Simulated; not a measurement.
# Polarisability and absorbance of two-dimensional SnSeS (model structure), part 3 of 3

Wanted: the polarisability per area and the absorbance of a SnSeS (model structure) sheet. The cell was made here by substitution or stacking, whether or not such a phase is known.

DFT, PBE, plane-wave PAW, default files, scalar-relativistic, independent-particle optical response without local fields.

So far. Step 3 (Ground state and bands): There is a gap, 0.97 eV on the path, so no carriers' term is needed. The cell is left with forces up to 0.01 eV/Å after its relaxation.

**4. Spectrum (continued)**

Re polarisability per area, E ∥ x or y against photon energy:

```
photon energy (eV)  Re polarisability per area, E ∥ x or y (Å)
               0.0                                        4.54
               0.5                                        4.64
               1.0                                        5.01
               1.5                                        5.91
               2.0                                        5.43
               2.5                                        6.45
               3.0                                        6.59
               3.5                                        7.64
               4.0                                        1.83
               4.5                                        3.76
               5.0                                       -1.75
               5.5                                       -1.47
               6.0                                      -0.860
               6.5                                       -2.61
               7.0                                       -2.72
               7.5                                       -1.77
               8.0                                      -0.756
               8.5                                      -0.248
               9.0                                       -1.86
               9.5                                       -1.60
              10.0                                       -1.52
              10.5                                       -1.24
              11.0                                       -1.02
              11.5                                      -0.974
              12.0                                       -1.02
```

**5. Static response with local fields**

A static field by perturbation theory: the induced potential is included, and the Born charges come with it.

This step: DFT, PBE, plane-wave PAW, default files, scalar-relativistic, static field response by perturbation theory with local fields.

The input, input.yaml:

```yaml
crystal:
  lattice:
    - [3.7873471957, 0.0, 0.0]
    - [-1.8936735978, 3.2799388844, 0.0]
    - [0.0, 0.0, 29.6937659311]
  atoms:
    - { symbol: Sn, position: [0.0, 0.0, 0.3226400217] }
    - { symbol: Se, position: [0.3333333333, 0.6666666667, 0.2682488889] }
    - { symbol: S, position: [0.6666666667, 0.3333333333, 0.371723648] }
  periodic: [true, true, false]
kpoints:
  mp_grid: { grid: [8, 8, 1] }
scf:
  occupations: { method: fixed }
hamiltonian:
  xc: pbe
  pseudopotentials: { kind: paw }
dielectric: {}
```

Command:

```bash
> dft run input.yaml --threads 4 --pin off --max-ram 8192MiB --backend cpu --events-out ev --progress --plain --runs-dir out
```

Numbers of over 12 decimals in the logs are rounded to 6 here.

What it wrote:

```text
[...]
Crystal: 3 atoms, lattice volume = 368.864 Å³
Basis set: ecut = 420 eV, 7239 PW (Γ), exchange–correlation on 54×54×400 points (8 copies of the dense FFT grid, shifted against one another)
Bands: 22, of which v1, the nominal top of the filled ones, is band 18 counted from 1 (17 counted from 0)
Symmetry: 6 space group operations
k-points: 21 of 64 (irreducible under 2 space group operations, time reversal used)
[...]
SCF iter   1: F=—  HF=-12396.395369 eV  |F-HF|=—  |Δ(HF+E_count)|=         —  Δρ=1.21e-3  dr2=4.94e-2  ethr=1.77e-3  ⟨swp⟩=8.0  Hψ=2395  notcnv=0  defer=42
[...]
SCF iter  10: F=-12396.389970 eV  HF=-12396.389970 eV  |F-HF|=2.15e-10  |Δ(HF+E_count)|=   1.33e-9  Δρ=7.59e-8  dr2=2.32e-11  ethr=1.00e-12  ⟨swp⟩=16.9  Hψ=2972  notcnv=0
SCF 1 converged in 10 iterations: F = -12396.389970 eV  dr2 = 2.32e-11
[...]
DFPT response loops at Γ: preconditioner auto → none (the input reference at scf.mixing.eps_inf says where Resta's filter doesn't serve); β = 0.50; Broyden in place of MSR1
── the response to a field inside a basis, on 10×10×1 k-points: an SCF that follows is theirs, and a resumed run solves both again ──
Bands: 19, of which v1, the nominal top of the filled ones, is band 18 counted from 1 (17 counted from 0)
k-points: 30 of 100 (irreducible under 2 space group operations, time reversal used)
[...]
Eigensolver: Dense (30 Hₖ)
SCF iter   1: F=—  HF=-12396.384431 eV  |F-HF|=—  |Δ(HF+E_count)|=         —  Δρ=5.22e-5  dr2=6.09e-6  ethr=1.00e-1
[...]
SCF iter   5: F=-12396.384434 eV  HF=-12396.384434 eV  |F-HF|=6.09e-10  |Δ(HF+E_count)|=   1.66e-7  Δρ=2.16e-6  dr2=1.34e-8  ethr=3.80e-10
SCF 1 converged in 5 iterations: F = -12396.384434 eV  dr2 = 1.34e-8
[...]
SCF converged after 10 iterations
Free energy (F): -12396.389970 eV
[...]
Internal energy: -12396.389970 eV  (E = F + TS)
E sigma→0 (E₀):  -12396.389970 eV
Fermi energy:    -6.250029 eV
[...]
--- Band table (eV; the first three rows and the last of 21) ---
  k-point 0: bands = [... 14 lower, -7.1456, -7.1456, -6.2500, -6.2500, -4.5968, -2.9763, -1.4545, -1.4545]
  k-point 1: bands = [... 14 lower, -7.4546, -7.2518, -7.0488, -6.2750, -4.0531, -2.3167, -1.5165, -1.1163]
  k-point 2: bands = [... 14 lower, -8.1107, -8.0222, -7.0705, -6.4149, -4.2878, -1.9976, -0.6040, -0.5318]
  k-point 20: bands = [... 14 lower, -9.5871, -8.6882, -7.4382, -6.7796, -4.1761, -1.1437, -0.4763, 0.0324]
--- Dielectric response (ions clamped): 3 representative field directions + reference, inside a basis on a mesh of 100 k-points (Σ response iterations 18) ---
  ε∞ (high-frequency dielectric tensor):
        2.790690     0.000000     0.000000
        0.000000     2.790690    -0.000000
        0.000000    -0.000000     1.169332
  α∞ (the layer's polarisability for a field applied outside it; Å, Gaussian; ε∞ is over the cell's 29.694 Å):
        4.231320     0.000000     0.000000
        0.000000     4.231320    -0.000000
        0.000000    -0.000000     0.400124
  Born effective charges Z* (e; rows j = field, columns β = displacement):
    site 0:
         4.93911   -0.00000   -0.00000
        -0.00000    4.93911    0.00000
        -0.00000    0.00000    0.32071
    site 1:
        -2.49916    0.00000    0.00000
        -0.00000   -2.49916   -0.00000
         0.00000   -0.00000   -0.14328
    site 2:
        -2.43995    0.00000    0.00000
         0.00000   -2.43995   -0.00000
         0.00000   -0.00000   -0.17743
  Z* charge neutrality: 8.511e-3 e pre-enforcement
  solved inside a basis spanned on kpoints, on 10×10×1 k-points, its susceptibility summed on 14×14×1: ε∞ is read to err by 1.0e-2, Z* by 4.9e-2 e (field_mesh: kpoints solves on kpoints); Z* is corrected for what the basis lacks
```

It took 24 s on 4 threads of AMD EPYC 9R45, shared host; peak memory 1.4 GiB.

Read-outs, printed or worked out from the files:

```
static polarisability along x : 4.231 Å
```

Polarisability per area with local fields (Å):

```
4.23 0.00 0.00
0.00 4.23 0.00
0.00 0.00 0.40
```

Diagonal elements. Born, by row:

```
atom  Z*xx (e)  Z*yy (e)  Z*zz (e)
 Sn1     4.939     4.939     0.321
 Se2    -2.499    -2.499    -0.143
  S3     -2.44     -2.44    -0.177
```

The principal values of the polarisability per area with local fields are 0.40, 4.23 and 4.23 Å.

**6. Outcome**

```yaml
gap_on_the_path: 0.968 eV
least_direct_gap_on_the_path: 1.36 eV
static_polarisability_along_x: 4.54 Å
onset_0p5_absorbance_or_the_direct_gap_if_higher: 1.42 eV
strongest_absorbance_peak: 4.71 eV
peak_absorbance: 22.3 %
static_polarisability_along_x_static_response_with_local_fields: 4.23 Å
```

What this shows: At this level (PBE, independent particles) the SnSeS sheet has a static in-plane polarisability of 4.54 Å (4.23 Å with local fields) and absorbs 2.1 % of green light at normal incidence. The gap is indirect (0.97 eV), so absorption without phonons can begin only at the direct gap of 1.36 eV. In the base run the highest peak of the absorbance is 22.3 % of normally incident light, at 4.71 eV (E ∥ x, up to 12 eV). With local fields and the functional's kernel the static response is 4.23 against 4.54 for independent particles (-7 %). In the base spectrum excitons and phonon-assisted transitions are missing, and so are local fields; PBE gaps are as a rule too small, which pulls the onset down and the polarisability up. In the base run ε includes the program's bounded estimate of what the bands above those summed add. Spin-orbit coupling is left out although heavy atoms are present. In the base run the cell is 29.7 Å high, and the in-plane polarisability is (ε − 1) times that height over 4π; a run in another cell uses its own height.

[Logs are printed without paths, hosts, clocks, repeated set-up lines and the standing remarks that a program may print on its own settings, such as how far it seeks lower states.]

[Hosts, paths, dates, database ids (printed as entryN), source tags and the programs' standing remarks are cut or masked in the printed files.]
